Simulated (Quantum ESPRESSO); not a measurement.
# CuCl: band edges, effective masses and transport, part 2 of 5

Wanted: the gap, valleys, effective masses and constant-relaxation-time transport of CuCl.

Quantum ESPRESSO 7.5; DFT LDA, scalar-relativistic, plane waves, GBRV ultrasoft pseudopotentials.

So far, gap on the ground-state mesh (eV): step 2 (a first look on a coarse mesh) 0.391.

## 3. Relaxation

Band edges move by tens of meV for each per cent of volume, so cell and ions are relaxed before anything is read from the bands.

relax.in reads:

```
&control
   calculation = 'vc-relax'
   prefix = 'x'
   outdir = './tmp'
   pseudo_dir = './pseudo'
   tprnfor = .true.
   tstress = .true.
   forc_conv_thr = 2.0d-05
   etot_conv_thr = 1.0d-07
   nstep = 40
/
&system
   ibrav = 0
   nat = 2
   ntyp = 2
   ecutwfc = 45.0
   ecutrho = 270.0
   occupations = 'fixed'
   nbnd = 15
/
&electrons
   conv_thr = 1.0d-11
   mixing_beta = 0.7
   electron_maxstep = 100
/
&ions
/
&cell
   press_conv_thr = 0.1
/
ATOMIC_SPECIES
 Cu     63.5460  Cu.upf
 Cl     35.4500  Cl.upf
CELL_PARAMETERS angstrom
     1.917159045    1.106872290    3.068560000
    -1.917159045    1.106872290    3.068560000
     0.000000000   -2.213744581    3.068560000
ATOMIC_POSITIONS crystal
 Cu     0.987294000   0.987294000   0.987294000
 Cl     0.245706000   0.245706000   0.245706000
K_POINTS automatic
 12 12 12 0 0 0
```

Run with:

```
> OMP_NUM_THREADS=1 mpirun -n 4 pw.x -nk 4 -in relax.in > relax.out
```

The program printed:

```text
[banner, memory and clock lines left out]
Program PWSCF v.7.5

     Message from routine setup:
     using ibrav=0 with symmetry is DISCOURAGED, use correct ibrav instead

     G-vector sticks info

     bravais-lattice index     =            0
     lattice parameter (alat)  =       7.1502  a.u.
     unit-cell volume          =     263.6563 (a.u.)^3
     number of atoms/cell      =            2
     number of atomic types    =            2
     number of electrons       =        26.00
     number of Kohn-Sham states=           15
     kinetic-energy cutoff     =      45.0000  Ry
     charge density cutoff     =     270.0000  Ry
     scf convergence threshold =      1.0E-11
     mixing beta               =       0.7000
     number of iterations used =            8  plain     mixing
     energy convergence thresh.=      1.0E-07
     force convergence thresh. =      2.0E-05
     press convergence thresh. =      1.0E-01
     Exchange-correlation=  SLA  PZ   NOGX NOGC
                           (   1   1   0   0   0   0   0)
     nstep                     =           40

     celldm(1)=   7.150242  celldm(2)=   0.000000  celldm(3)=   0.000000
     celldm(4)=   0.000000  celldm(5)=   0.000000  celldm(6)=   0.000000

     crystal axes: (cart. coord. in units of alat)
               a(1) = (   0.506683   0.292534   0.810985 )
               a(2) = (  -0.506683   0.292534   0.810985 )
               a(3) = (   0.000000  -0.585067   0.810985 )

     reciprocal axes: (cart. coord. in units 2 pi/alat)
               b(1) = (  0.986810  0.569735  0.411023 )
               b(2) = ( -0.986810  0.569735  0.411023 )
               b(3) = (  0.000000 -1.139470  0.411023 )

     PseudoPot. # 1 for Cu read from file:
     ./pseudo/Cu.upf
     Pseudo is Ultrasoft + core correction, Zval = 19.0
     Using radial grid of  867 points,  6 beta functions with:
                l(1) =   0
                l(2) =   0
                l(3) =   1
                l(4) =   1
                l(5) =   2
                l(6) =   2
     Q(r) pseudized with  8 coefficients,  rinner =    1.150   1.150   1.150
                                                       1.150   1.150

     PseudoPot. # 2 for Cl read from file:
     ./pseudo/Cl.upf
     Pseudo is Ultrasoft + core correction, Zval =  7.0
     Using radial grid of  909 points,  6 beta functions with:
                l(1) =   0
                l(2) =   0
                l(3) =   1
                l(4) =   1
                l(5) =   2
                l(6) =   2
     Q(r) pseudized with  8 coefficients,  rinner =    1.300   1.300   1.300
                                                       1.300   1.300

     atomic species   valence    mass     pseudopotential
     Cu               19.00    63.54600     Cu( 1.00)
     Cl                7.00    35.45000     Cl( 1.00)

      6 Sym. Ops. (no inversion) found

   Cartesian axes

     site n.     atom                  positions (alat units)
         1        Cu     tau(   1) = (   0.0000000  -0.0000000   2.4020416  )
         2        Cl     tau(   2) = (  -0.0000000  -0.0000000   0.5977916  )

     number of k points=   189

     Number of k-points >= 100: set verbosity='high' to print them.

     Dense  grid:    19771 G-vectors     FFT dimensions: (  40,  40,  40)

     Smooth grid:    10789 G-vectors     FFT dimensions: (  32,  32,  32)

     Initial potential from superposition of free atoms

     starting charge      25.0000, renormalised to      26.0000

     negative rho (up, down):  1.517E-02 0.000E+00
     Starting wfcs are   17 randomized atomic wfcs

     per-process dynamical memory:    39.2 Mb

     Self-consistent Calculation

     iteration #  1     ecut=    45.00 Ry     beta= 0.70
     Davidson diagonalization with overlap
     ethr =  1.00E-02,  avg # of iterations =  3.9

     negative rho (up, down):  1.390E-02 0.000E+00

     total energy              =    -436.17024366 Ry
     estimated scf accuracy    <       1.07400098 Ry

     iteration #  2     ecut=    45.00 Ry     beta= 0.70
     Davidson diagonalization with overlap
     ethr =  4.13E-03,  avg # of iterations =  3.9

     negative rho (up, down):  1.383E-02 0.000E+00

     total energy              =    -436.46036629 Ry
     estimated scf accuracy    <       3.57806816 Ry

     iteration #  3     ecut=    45.00 Ry     beta= 0.70
     Davidson diagonalization with overlap
     ethr =  4.13E-03,  avg # of iterations =  2.9

     negative rho (up, down):  1.394E-02 0.000E+00

     total energy              =    -436.86011208 Ry
     estimated scf accuracy    <       0.14708418 Ry

     iteration #  4     ecut=    45.00 Ry     beta= 0.70
     Davidson diagonalization with overlap
     ethr =  5.66E-04,  avg # of iterations =  2.6

     negative rho (up, down):  1.383E-02 0.000E+00

     total energy              =    -436.88290399 Ry
     estimated scf accuracy    <       0.00866535 Ry

     iteration #  5     ecut=    45.00 Ry     beta= 0.70
     Davidson diagonalization with overlap
     ethr =  3.33E-05,  avg # of iterations =  4.9

     negative rho (up, down):  1.373E-02 0.000E+00

     total energy              =    -436.88755343 Ry
     estimated scf accuracy    <       0.00096133 Ry

     iteration #  6     ecut=    45.00 Ry     beta= 0.70
     Davidson diagonalization with overlap
     ethr =  3.70E-06,  avg # of iterations =  4.2

     negative rho (up, down):  1.362E-02 0.000E+00

     total energy              =    -436.88774828 Ry
     estimated scf accuracy    <       0.00001180 Ry

     iteration #  7     ecut=    45.00 Ry     beta= 0.70
     Davidson diagonalization with overlap
     ethr =  4.54E-08,  avg # of iterations =  5.4

     negative rho (up, down):  1.358E-02 0.000E+00

     total energy              =    -436.88775875 Ry
     estimated scf accuracy    <       0.00001493 Ry

     iteration #  8     ecut=    45.00 Ry     beta= 0.70
     Davidson diagonalization with overlap
     ethr =  4.54E-08,  avg # of iterations =  4.2

     negative rho (up, down):  1.357E-02 0.000E+00

     total energy              =    -436.88776037 Ry
     estimated scf accuracy    <       0.00001980 Ry

     iteration #  9     ecut=    45.00 Ry     beta= 0.70
     Davidson diagonalization with overlap
     ethr =  4.54E-08,  avg # of iterations =  3.7

     negative rho (up, down):  1.357E-02 0.000E+00

     total energy              =    -436.88776365 Ry
     estimated scf accuracy    <       0.00000001 Ry

     iteration # 10     ecut=    45.00 Ry     beta= 0.70
     Davidson diagonalization with overlap
     ethr =  4.36E-11,  avg # of iterations =  7.6

[...]
Cu               0.9915050915        0.9915050915        0.9915050915
Cl               0.2414949085        0.2414949085        0.2414949085
End final coordinates

     Writing config-only to output data dir ./tmp/x.save/ :
     XML data file

     Final scf calculation at the relaxed structure.
     The G-vectors are recalculated for the final unit cell
     Results may differ from those at the preceding step.

     G-vector sticks info

     bravais-lattice index     =            0
     lattice parameter (alat)  =       7.1502  a.u.
     unit-cell volume          =     237.5048 (a.u.)^3
     number of atoms/cell      =            2
     number of atomic types    =            2
     number of electrons       =        26.00
     number of Kohn-Sham states=           15
     kinetic-energy cutoff     =      45.0000  Ry
     charge density cutoff     =     270.0000  Ry
     scf convergence threshold =      4.4E-13
     mixing beta               =       0.7000
     number of iterations used =            8  plain     mixing
     press convergence thresh. =      1.0E-01
     Exchange-correlation=  SLA  PZ   NOGX NOGC
                           (   1   1   0   0   0   0   0)

     celldm(1)=   7.150242  celldm(2)=   0.000000  celldm(3)=   0.000000
     celldm(4)=   0.000000  celldm(5)=   0.000000  celldm(6)=   0.000000

     crystal axes: (cart. coord. in units of alat)
               a(1) = (   0.486083   0.280640   0.793778 )
               a(2) = (  -0.486083   0.280640   0.793778 )
               a(3) = (  -0.000000  -0.561280   0.793778 )

     reciprocal axes: (cart. coord. in units 2 pi/alat)
               b(1) = (  1.028631  0.593880  0.419933 )
               b(2) = ( -1.028631  0.593880  0.419933 )
               b(3) = (  0.000000 -1.187761  0.419933 )

     PseudoPot. # 1 for Cu read from file:
     ./pseudo/Cu.upf
     Pseudo is Ultrasoft + core correction, Zval = 19.0
     Using radial grid of  867 points,  6 beta functions with:
                l(1) =   0
                l(2) =   0
                l(3) =   1
                l(4) =   1
                l(5) =   2
                l(6) =   2
     Q(r) pseudized with  8 coefficients,  rinner =    1.150   1.150   1.150
                                                       1.150   1.150

     PseudoPot. # 2 for Cl read from file:
     ./pseudo/Cl.upf
     Pseudo is Ultrasoft + core correction, Zval =  7.0
     Using radial grid of  909 points,  6 beta functions with:
                l(1) =   0
                l(2) =   0
                l(3) =   1
                l(4) =   1
                l(5) =   2
                l(6) =   2
     Q(r) pseudized with  8 coefficients,  rinner =    1.300   1.300   1.300
                                                       1.300   1.300

     atomic species   valence    mass     pseudopotential
     Cu               19.00    63.54600     Cu( 1.00)
     Cl                7.00    35.45000     Cl( 1.00)

      6 Sym. Ops. (no inversion) found

   Cartesian axes

     site n.     atom                  positions (alat units)
         1        Cu     tau(   1) = (  -0.0000000  -0.0000000   2.3611045  )
         2        Cl     tau(   2) = (   0.0000000  -0.0000000   0.5750800  )

     number of k points=   189

     Number of k-points >= 100: set verbosity='high' to print them.

     Dense  grid:    17933 G-vectors     FFT dimensions: (  40,  40,  40)

     Smooth grid:     9721 G-vectors     FFT dimensions: (  30,  30,  30)

     Initial potential from superposition of free atoms

     starting charge      25.0000, renormalised to      26.0000

[...]
Starting wfcs are   17 randomized atomic wfcs

     per-process dynamical memory:    55.1 Mb

     Self-consistent Calculation

[...]
c_bands:  1 eigenvalues not converged
     c_bands:  1 eigenvalues not converged
     c_bands:  1 eigenvalues not converged
     c_bands:  1 eigenvalues not converged
     c_bands:  1 eigenvalues not converged
     c_bands:  1 eigenvalues not converged
     c_bands:  1 eigenvalues not converged
     c_bands:  1 eigenvalues not converged
     c_bands:  1 eigenvalues not converged
     c_bands:  1 eigenvalues not converged
     c_bands:  1 eigenvalues not converged
[...]
total energy              =    -436.89308479 Ry
[...]
iteration # 14     ecut=    45.00 Ry     beta= 0.70
     Davidson diagonalization with overlap
     ethr =  1.67E-11,  avg # of iterations =  1.2

[...]
total energy              =    -436.89308479 Ry
     estimated scf accuracy    <          3.2E-09 Ry

     iteration # 15     ecut=    45.00 Ry     beta= 0.70
     Davidson diagonalization with overlap
     ethr =  1.24E-11,  avg # of iterations =  2.1

[...]
total energy              =    -436.89308479 Ry
     estimated scf accuracy    <          1.8E-10 Ry

     iteration # 16     ecut=    45.00 Ry     beta= 0.70
     Davidson diagonalization with overlap
     ethr =  6.73E-13,  avg # of iterations =  4.4

     negative rho (up, down):  1.341E-02 0.000E+00

     total energy              =    -436.89308479 Ry
     estimated scf accuracy    <          1.7E-12 Ry

     iteration # 17     ecut=    45.00 Ry     beta= 0.70
     Davidson diagonalization with overlap
     ethr =  1.00E-13,  avg # of iterations =  2.1

     negative rho (up, down):  1.341E-02 0.000E+00

     total energy              =    -436.89308479 Ry
     estimated scf accuracy    <          1.0E-12 Ry

     iteration # 18     ecut=    45.00 Ry     beta= 0.70
     Davidson diagonalization with overlap
     ethr =  1.00E-13,  avg # of iterations =  1.6

     negative rho (up, down):  1.341E-02 0.000E+00

     total energy              =    -436.89308479 Ry
     estimated scf accuracy    <          3.5E-12 Ry

     iteration # 19     ecut=    45.00 Ry     beta= 0.70
     Davidson diagonalization with overlap
     ethr =  1.00E-13,  avg # of iterations =  1.0

     negative rho (up, down):  1.341E-02 0.000E+00

     total energy              =    -436.89308479 Ry
     estimated scf accuracy    <          7.3E-12 Ry

     iteration # 20     ecut=    45.00 Ry     beta= 0.70
     Davidson diagonalization with overlap
     ethr =  1.00E-13,  avg # of iterations =  1.0

     negative rho (up, down):  1.341E-02 0.000E+00

     total energy              =    -436.89308479 Ry
     estimated scf accuracy    <          4.2E-12 Ry

     iteration # 21     ecut=    45.00 Ry     beta= 0.70
     Davidson diagonalization with overlap
     ethr =  1.00E-13,  avg # of iterations =  1.0

     negative rho (up, down):  1.341E-02 0.000E+00

     End of self-consistent calculation

     Number of k-points >= 100: set verbosity='high' to print the bands.

     highest occupied, lowest unoccupied level (ev):     8.4362    9.0628

!    total energy              =    -436.89308479 Ry
     estimated scf accuracy    <          2.1E-13 Ry

     The total energy is the sum of the following terms:
     one-electron contribution =    -373.76316451 Ry
     hartree contribution      =     197.58843437 Ry
     xc contribution           =     -47.79943908 Ry
     ewald contribution        =    -212.91891557 Ry

     convergence has been achieved in  21 iterations

     negative rho (up, down):  1.341E-02 0.000E+00

     Forces acting on atoms (cartesian axes, Ry/au):

     atom    1 type  1   force =    -0.00000000   -0.00000000   -0.00000913
     atom    2 type  2   force =     0.00000000    0.00000000    0.00000913

     Total force =     0.000013     Total SCF correction =     0.000000

     Computing stress (Cartesian axis) and pressure

     negative rho (up, down):  1.341E-02 0.000E+00
          total   stress  (Ry/bohr**3)                   (kbar)     P=        1.45
   0.00000976  -0.00000000   0.00000000            1.44       -0.00        0.00
  -0.00000000   0.00000976   0.00000000           -0.00        1.44        0.00
   0.00000000   0.00000000   0.00000996            0.00        0.00        1.47

     XML data file, charge density, pseudopotentials, collected wavefunctions
```

Elapsed: 3.5 min, on 4 MPI ranks of Intel Xeon Platinum 8488C (Sapphire Rapids), shared host; peak memory 0.09 GiB; 14 min of CPU time.

Step by step:

```tsv
step	energy less that of the first step (eV)	largest force (eV/Å)	volume (Å³)
1	0.0000	0.0503	39.07
2	-0.0394	0.0606	37.89
3	-0.0758	0.0730	36.14
4	-0.0816	0.0681	34.99
5	-0.0820	0.0600	35.17
6	-0.0822	0.0478	35.21
7	-0.0823	0.0359	35.22
8	-0.0825	0.0200	35.22
9	-0.0827	0.0001	35.19
10	-0.0829	0.0138	35.18
11	-0.0831	0.0218	35.17
12	-0.0834	0.0216	35.17
13	-0.0836	0.0092	35.18
14	-0.0836	0.0022	35.19
15	-0.0836	0.0001	35.19
16	-0.0724	0.0002	35.19
```

```tsv
cell as run	before	after	change
a (Å)	3.784	3.678	-2.8 %
b (Å)	3.784	3.678	-2.8 %
c (Å)	3.784	3.678	-2.8 %
α (°)	60.89	60.00	-1.5 %
β (°)	60.89	60.00	-1.5 %
γ (°)	60.89	60.00	-1.5 %
volume (Å³/atom)	19.53	17.60	-9.9 %
```

The atoms that moved most (Å, as changes of fractional coordinates times the final cell):

```tsv
atom	dx	dy	dz	length
Cu1	0.000	0.000	0.038	0.038
Cl2	0.000	0.000	-0.038	0.038
```

Final coordinates:

```xyz
2
Lattice="1.8392 1.0619 3.0035 -1.8392 1.0619 3.0035 0.0000 -2.1237 3.0035" Properties=species:S:1:pos:R:3 pbc="T T T"
Cu    0.0000    0.0000    8.9338
Cl    0.0000    0.0000    2.1760
```

This step gave:

| Property | Result |
| --- | --- |
| free energy | -5944.2332 eV |
| energy per atom | -2972.1166 eV |
| volume per atom | 17.60 Å³ |
| pressure | 0.145 GPa |
| gap on the ground-state mesh | 0.6266 eV |

The relaxation ends with a largest force of 2.3e-4 eV/Å.

[end of part 2 of 5]

[Launcher and loader lines and one remark on files are left out of these logs.]

[Logs are printed without paths, hosts, clocks, repeated set-up lines and the standing remarks that a program may print on its own settings, such as how far it seeks lower states.]

[Hosts, paths, dates, database ids (printed as entryN), source tags and the programs' standing remarks are cut or masked in the printed files.]
